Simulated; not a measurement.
# Charge state +1 of C_i (4-fold void) in SiC (P6_3mc), part 2 of 2

Wanted: the geometry of C_i (4-fold void) at charge +1 in SiC (P6_3mc), and the states that it brings. We take a cell of 108 host atoms with 1 C put in.

Plane-wave PAW DFT, r2SCAN; relaxation and single points of a defect supercell at fixed charge in a uniform background.

So far: The starting structure; Relaxation, r2SCAN.

## 2. Relaxation, r2SCAN (continued)

Level of this step: plane-wave PAW DFT, r2SCAN; relaxation of all atoms of a defect supercell at fixed charge in a uniform background; PAW set soft_1.

Relaxation path:

```tsv
step	energy less that of the first step (eV)	largest force component (eV/Å)
1	0.0000	4.4648
2	-3.3701	2.6697
3	-4.5885	2.0186
4	-5.1917	2.0928
5	-5.6445	0.8853
6	-5.8863	0.9303
7	-6.0998	1.0263
8	-6.1785	0.3181
9	-6.0548	1.1020
10	-6.2092	0.3052
11	-6.2360	0.3976
12	-6.2966	0.9223
13	-6.3083	0.9696
14	-6.2383	1.4504
15	-6.4244	1.2695
16	-6.5387	0.4681
17	-6.4885	1.1401
18	-6.5930	0.2887
19	-6.6016	0.0590
20	-6.5987	0.1472
21	-6.6031	0.0222
22	-6.6032	0.0152
```

Relaxation steps 9, 14, 17, 20 were tried and not accepted.

The atoms that moved most (Å, from the sites as typed, ahead of the random displacement, the mean shift of all atoms taken out):

```tsv
atom	dx	dy	dz	length
C109	-0.516	1.355	-0.062	1.451
Si100	0.346	0.174	0.614	0.726
C108	-0.202	-0.130	-0.199	0.312
C106	0.189	-0.050	0.179	0.265
C70	0.018	0.007	-0.246	0.247
C82	0.049	0.149	0.159	0.223
Si98	0.116	-0.027	0.139	0.183
Si102	-0.056	-0.120	-0.109	0.172
```

The largest force component ends at 0.0152 eV/Å, within the tolerance of 0.02 eV/Å. The energy fell by 6.60 eV, counted from the randomly displaced start.

Neighbours of C109 at the end:

```tsv
atom	distance (Å)
C108	1.457
C70	1.542
Si100	1.677
Si102	2.475
Si78	2.589
Si52	2.602
Si64	2.718
C106	2.749
```

Among the bonds that opened: Si100–C108 1.89 to 2.77 Å.

Among the atoms that came to bonding distance: C70–C109 1.54 Å (from 2.18); C108–C109 1.46 Å (from 2.18).

## 3. Single point

The relaxed structure is kept and the sampling changed to a 2×2×2 shifted mesh. This run also reports how far each state near the gap is spread, and the spin density at the nuclei.

The sampling is now a 2×2×2 shifted mesh.

Input file qp1_M1.point/input.yaml:

```yaml
crystal:
  checkpoint: "../qp1_M1.relax.run"
  host: checkpoint
total_charge: 1
basis:
  ecutwfc: 500
  xc_grid: 2
hamiltonian:
  xc: r2scan
  pseudopotentials: { kind: paw, paw: { folder: soft_1 } }
kpoints:
  mp_grid: { grid: [2, 2, 2], shift: [0.5, 0.5, 0.5] }
magnetization:
  spin_polarized: true
  initial_magnetization: 1
  spin_locking: { lock_magnetization: hard }
scf:
  occupations: { method: fermi_dirac, width: 0.01 }
  max_iter: 100
output:
  forces: true
  eigenvalues: true
  charged_corrections:
    epsilon: [7.09, 7.09, 7.35]
    static_epsilon: [10.43, 10.43, 10.95]
    defect_position: [0.666667, 0.666667, 0.124613]
  eigenstates: { localisation: true }
  populations: true
  efg: {}
checkpoint:
  read: "../qp1_M1.relax.run"
  write: "../qp1_M1.point.run"
  compress: false
  write_wavefunctions: false
  write_every: 100000
```

Launch:

```sh
$ dft run input.yaml --threads 4 --pin off --max-ram 15073MiB --backend cpu --events-out ev --progress --plain --runs-dir out
```

Numbers of over 12 decimals in the logs are rounded to 6 here.

The program printed:

```text
[...]
crystal.checkpoint: the structure is that of <dir>, a `relax` run, at its step 22: its result, under r2scan at a charge of 1 e; 109 atoms read, 0 with a starting moment; crystal.structure_sha256 for this input is
[...]
Crystal: 109 atoms, lattice volume = 1116.095 Å³
Basis set: ecut = 500 eV, 28399 PW (Γ), exchange–correlation on 144×144×240 points (8 copies of the dense FFT grid, shifted against one another)
Bands: 327, of which v1, the nominal top of the filled ones, is band 218 counted from 1 (217 counted from 0)
Symmetry: 1 space group operations
[...]
k-points: 4 of 8 (time reversal used)
[...]
Stability of the state it starts from, as read at its close in the collinear treatment: not read, because the mixer in use, unlike msr1, does not test its closes by its own steps (another_mixer); its run was given moments
Starting moments: Σ|m| = 1 μB on 109 of 109 sites; this step starts from the density that it was given
[...]
SCF iter  10: F=-48386.766797 eV  HF=-48386.766797 eV  |F-HF|=3.46e-9  |Δ(HF+E_count)|=   2.13e-8  Δρ=6.47e-7 (↑6.47e-7 ↓6.22e-7)  dr2=1.31e-8  dr2_τ=6.57e-11  dr2_m=3.26e-10  M=1.000 μB ∫|m|=1.192 μB  ethr=1.39e-11  ⟨swp⟩=3.5  Hψ=6132  notcnv=0
SCF 1 converged in 10 iterations: F = -48386.766797 eV  dr2 = 1.31e-8
[...]
this state was not tested for a lower state beside it, because the mixer in use, unlike msr1, does not test its closes by its own steps (another_mixer; see scf.mixing.algorithm and scf.lower_state_search)
SCF converged after 10 iterations
Magnetization: 1.0000 μB (218.0000 up, 217.0000 down)
Absolute magnetization: 1.1967 μB (∫|ρ↑−ρ↓|, with the PAW one-centre terms)
[...]
Per-site moments (μB) at R_I (Å): [(2.991913706929003e-5, 0.775257), (5.7357652388463415e-5, 0.774259), (-1.3845275937477678e-6, 0.776236), [... 106 left out ...]
Free energy (F): -48386.766797 eV
[...]
Internal energy: -48386.766797 eV  (E = F + TS)
E sigma→0 (E₀):  -48386.766797 eV
Fermi energy:    10.849972 (↑ 10.934202, ↓ 10.494901) eV
[...]
--- Forces (eV/Å), atoms counted from 1 ---
  atom   1  Si     0.03898755    -0.01852306     0.03741559
  atom   2  Si    -0.03824852     0.04021029     0.02560883
  [... 49 atoms left out ...]
  atom  52  Si    -0.06308339     0.08842905     0.00632492
  [... 5 atoms left out ...]
  atom  58  C      0.04842596     0.00144234    -0.06006228
  [... 1 atom left out ...]
  atom  60  C      0.04770972    -0.03626399     0.03262561
  [... 9 atoms left out ...]
  atom  70  C      0.05899153    -0.12285969    -0.21353425
  [... 17 atoms left out ...]
  atom  88  Si    -0.03842065    -0.00493380     0.02499324
  [... 7 atoms left out ...]
  atom  96  C      0.04092470    -0.03491453    -0.03906300
  [... 3 atoms left out ...]
  atom 100  Si    -0.02408701     0.00595536    -0.01895411
  [... 1 atom left out ...]
  atom 102  Si    -0.04609027     0.01831461     0.05683016
  [... 5 atoms left out ...]
  atom 108  C      0.06932521     0.04670483     0.02278856
  atom 109  C     -0.08335637     0.08084026     0.04910234
  max |Σ_I F_I| component: 3.58e-2 eV/Å
--- PAW observables at the nuclei: V_zz in 10²¹ V/m², potentials from the cell's mean, atoms counted from 1 ---
  [... 102 lines on atoms farther from the defect left out ...]
  atom  52  Si V_zz =    +2.235820   η = 0.0480   by run symmetry: allowed
            electrostatic potential = -1361.448326 V   contact ρ = 12851.190522 e/Å³   contact ρ_s (e/Å³): all electrons +0.494198, valence +0.487593
  [... 10 lines on atoms farther from the defect left out ...]
  atom  58  C  V_zz =    -0.230322   η = 0.3537   by run symmetry: allowed
[...]
atom  60  C  V_zz =    -0.352156   η = 0.1564   by run symmetry: allowed
[...]
atom  70  C  V_zz =    -2.038016   η = 0.3306   by run symmetry: allowed
[...]
atom  88  Si V_zz =    +1.349926   η = 0.3222   by run symmetry: allowed
[...]
atom  96  C  V_zz =    +0.391218   η = 0.8154   by run symmetry: allowed
[...]
atom 100  Si V_zz =   +13.465715   η = 0.1079   by run symmetry: allowed
[...]
atom 102  Si V_zz =    -1.294378   η = 0.7497   by run symmetry: allowed
[...]
atom 108  C  V_zz =    +1.919999   η = 0.5148   by run symmetry: allowed
[...]
atom 109  C  V_zz =    -4.262382   η = 0.1524   by run symmetry: allowed
[...]
F Makov-Payne    = n/a  (the rows are of the electrons' constant alone; dft place-levels tells what screens the charge)
[...]
--- Band table (eV; the first three rows and the last of 8) ---
[...]
[... further k-points left out ...]
--- Löwdin populations: 109 sites ---
  site symbol       q [e]    m [muB]
     0     Si      2.9273     0.0001
     1     Si      2.9282     0.0004
  [... 49 atoms left out ...]
    51     Si      2.9195     0.0266
  [... 5 atoms left out ...]
    57      C      4.9646     0.0001
  [... 1 atom left out ...]
    59      C      4.9740     0.0055
  [... 9 atoms left out ...]
    69      C      4.6562     0.0081
  [... 17 atoms left out ...]
    87     Si      2.9315     0.0030
  [... 7 atoms left out ...]
    95      C      4.9613     0.0005
  [... 3 atoms left out ...]
    99     Si      2.8587    -0.0203
  [... 1 atom left out ...]
   101     Si      2.9022     0.0174
  [... 5 atoms left out ...]
   107      C      4.6973     0.0201
   108      C      4.3024     0.6380
  spilling = 0.010300 (of n_electrons = 435.000000)
```

Run time: 7.5 min. Hardware: 4 threads of Arm Neoverse V2, shared host; peak memory 9.2 GiB; 28 min of CPU time.

Under r2SCAN at a 2×2×2 shifted mesh the largest force component on this structure is 0.21 eV/Å, so it isn't at rest in these settings.

From eigenstates.tsv, first k-point; energies on the run's zero. The participation number counts the atoms that a state is spread over, of 109; bands count from 0.

```tsv
spin	band	energy (eV)	occupation	participation	largest share on	share
down	211	8.830	1.00	68.1	C71	0.03
down	212	8.967	1.00	71.4	C81	0.03
down	213	8.995	1.00	69.5	C45	0.03
down	214	9.052	1.00	73.0	C31	0.03
down	215	9.193	1.00	71.4	C93	0.03
down	216	9.587	1.00	14.0	C109	0.18
down	217	11.548	0.00	19.3	C109	0.16
down	218	11.858	0.00	18.1	C109	0.17
down	219	12.410	0.00	86.1	C109	0.04
down	220	12.515	0.00	80.8	Si27	0.02
down	221	12.680	0.00	85.4	Si99	0.02
up	212	8.958	1.00	69.8	C81	0.03
up	213	8.985	1.00	66.5	C45	0.04
up	214	9.039	1.00	70.7	C31	0.04
up	215	9.186	1.00	71.2	C21	0.03
up	216	9.476	1.00	15.3	C109	0.16
up	217	10.386	1.00	7.0	C109	0.35
up	218	11.678	0.00	17.9	Si100	0.18
up	219	12.333	0.00	88.2	Si100	0.03
up	220	12.504	0.00	77.9	Si15	0.02
up	221	12.667	0.00	78.3	Si99	0.02
up	222	12.897	0.00	97.7	Si40	0.02
```

Under r2SCAN at the first k-point of a 2×2×2 shifted mesh, the highest filled state is spin up, spread over 7 of 109 atoms, and the lowest empty one, 1.16 eV above it, is spin down, spread over 19 of 109 atoms.

Löwdin populations of the atoms near the centre, and their excess over far atoms of the same element, which can also hold differences between inequivalent host sites (the log counts sites from 0):

```tsv
atom	distance from the centre (Å)	electrons	excess
C109	1.45	4.302	-0.672
Si88	1.89	2.932	-0.002
Si52	1.90	2.920	-0.014
Si102	2.00	2.902	-0.031
C70	2.04	4.656	-0.319
C96	2.15	4.961	-0.013
C58	2.17	4.965	-0.010
C108	2.21	4.697	-0.277
```

The largest moments in the atoms' spheres: C109 0.24, C106 0.02, C82 0.02, C103 0.01, Si52 0.01, Si64 0.01 μB.

Isotropic hyperfine couplings from the contact spin densities (Fermi contact term with core polarisation, no dipolar part), the largest:

```tsv
atom	isotope	distance from the centre (Å)	contact spin density (e/Å³)	A (MHz)
C109	13C	1.45	0.742	123.6
Si52	29Si	1.90	0.494	-65.1
Si102	29Si	2.00	0.414	-54.5
Si64	29Si	3.65	0.405	-53.4
Si78	29Si	3.71	0.383	-50.5
C82	13C	3.97	0.166	27.7
C106	13C	2.40	0.139	23.2
Si100	29Si	2.34	-0.171	22.5
C103	13C	3.85	0.0866	14.4
C22	13C	3.76	0.0861	14.3
```

From the caveats of place-levels on the r2SCAN run of this state at a 2×2×2 shifted mesh, each cut to its opening words:

- charge +1 (1 μB): its sublattices stand up to 0.0571 Å off the host's, which by the two runs' forces adds about -0.01 eV to its energy against the host's, and moves the band [...]
- charge +1 (1 μB): flagged: stability check not made

## 4. Results

- charge: +1
- total moment: 1.00 μB, locked in the input
- energy gained in the first finished relaxation of this state as set up: 6.60 eV, from the start as set up
- largest displacement from the places given at the start: 1.45 Å
- neighbours of C109: C 1.46, C 1.54, Si 1.68, Si 2.48, Si 2.59, Si 2.60 Å
- correction by place-levels, image charge and alignment (r2SCAN): 0.23 eV
- highest filled state at the first k-point: spin up, spread over 7 of 109 atoms
- lowest empty state at the first k-point: 1.16 eV above it, spin down, spread over 19 of 109 atoms

At charge +1 the cell relaxes by 6.60 eV from its start (a figure that depends in part on that start) in its first finished relaxation; after the last one (r2SCAN) atoms stand up to 1.45 Å from the places given at the start; at the first k-point the highest filled state is spread over 7 of 109 atoms and the lowest empty one lies 1.16 eV above it. place-levels (r2SCAN) holds charge +1 at 1 μB, and puts (+1/0) at 0.42 eV above the valence top, with a gap of 2.37 eV. The energy fell by 6.603 eV from the randomly displaced start; against the sites as typed, C109 ends farthest off, by 1.45 Å, once the mean shift is taken out. C109 ends 1.45 Å from where it was put, so the defect's name tells the start alone. Against a neutral run at the same places, place-levels reads the difference in charge as narrow (1.27 Å where it is widest against the cell, wide from 1.39 Å); the carrier so read can be that of either run. Limits: r2SCAN makes the gap too small and tends to spread out bound carriers; force components of up to 0.21 eV/Å remain in a run at the final settings.

[Logs are printed without paths, hosts, clocks, repeated set-up lines and the standing remarks that a program may print on its own settings, such as how far it seeks lower states.]

[Hosts, paths, dates, database ids (printed as entryN), source tags and the programs' standing remarks are cut or masked in the printed files.]

[A defect's name tells the site on which it was built; relaxed atoms can leave that site.]

[For some hosts the program warned that the k-mesh of the response run may be too coarse for force constants and the static dielectric constant; such warnings are not shown here.]
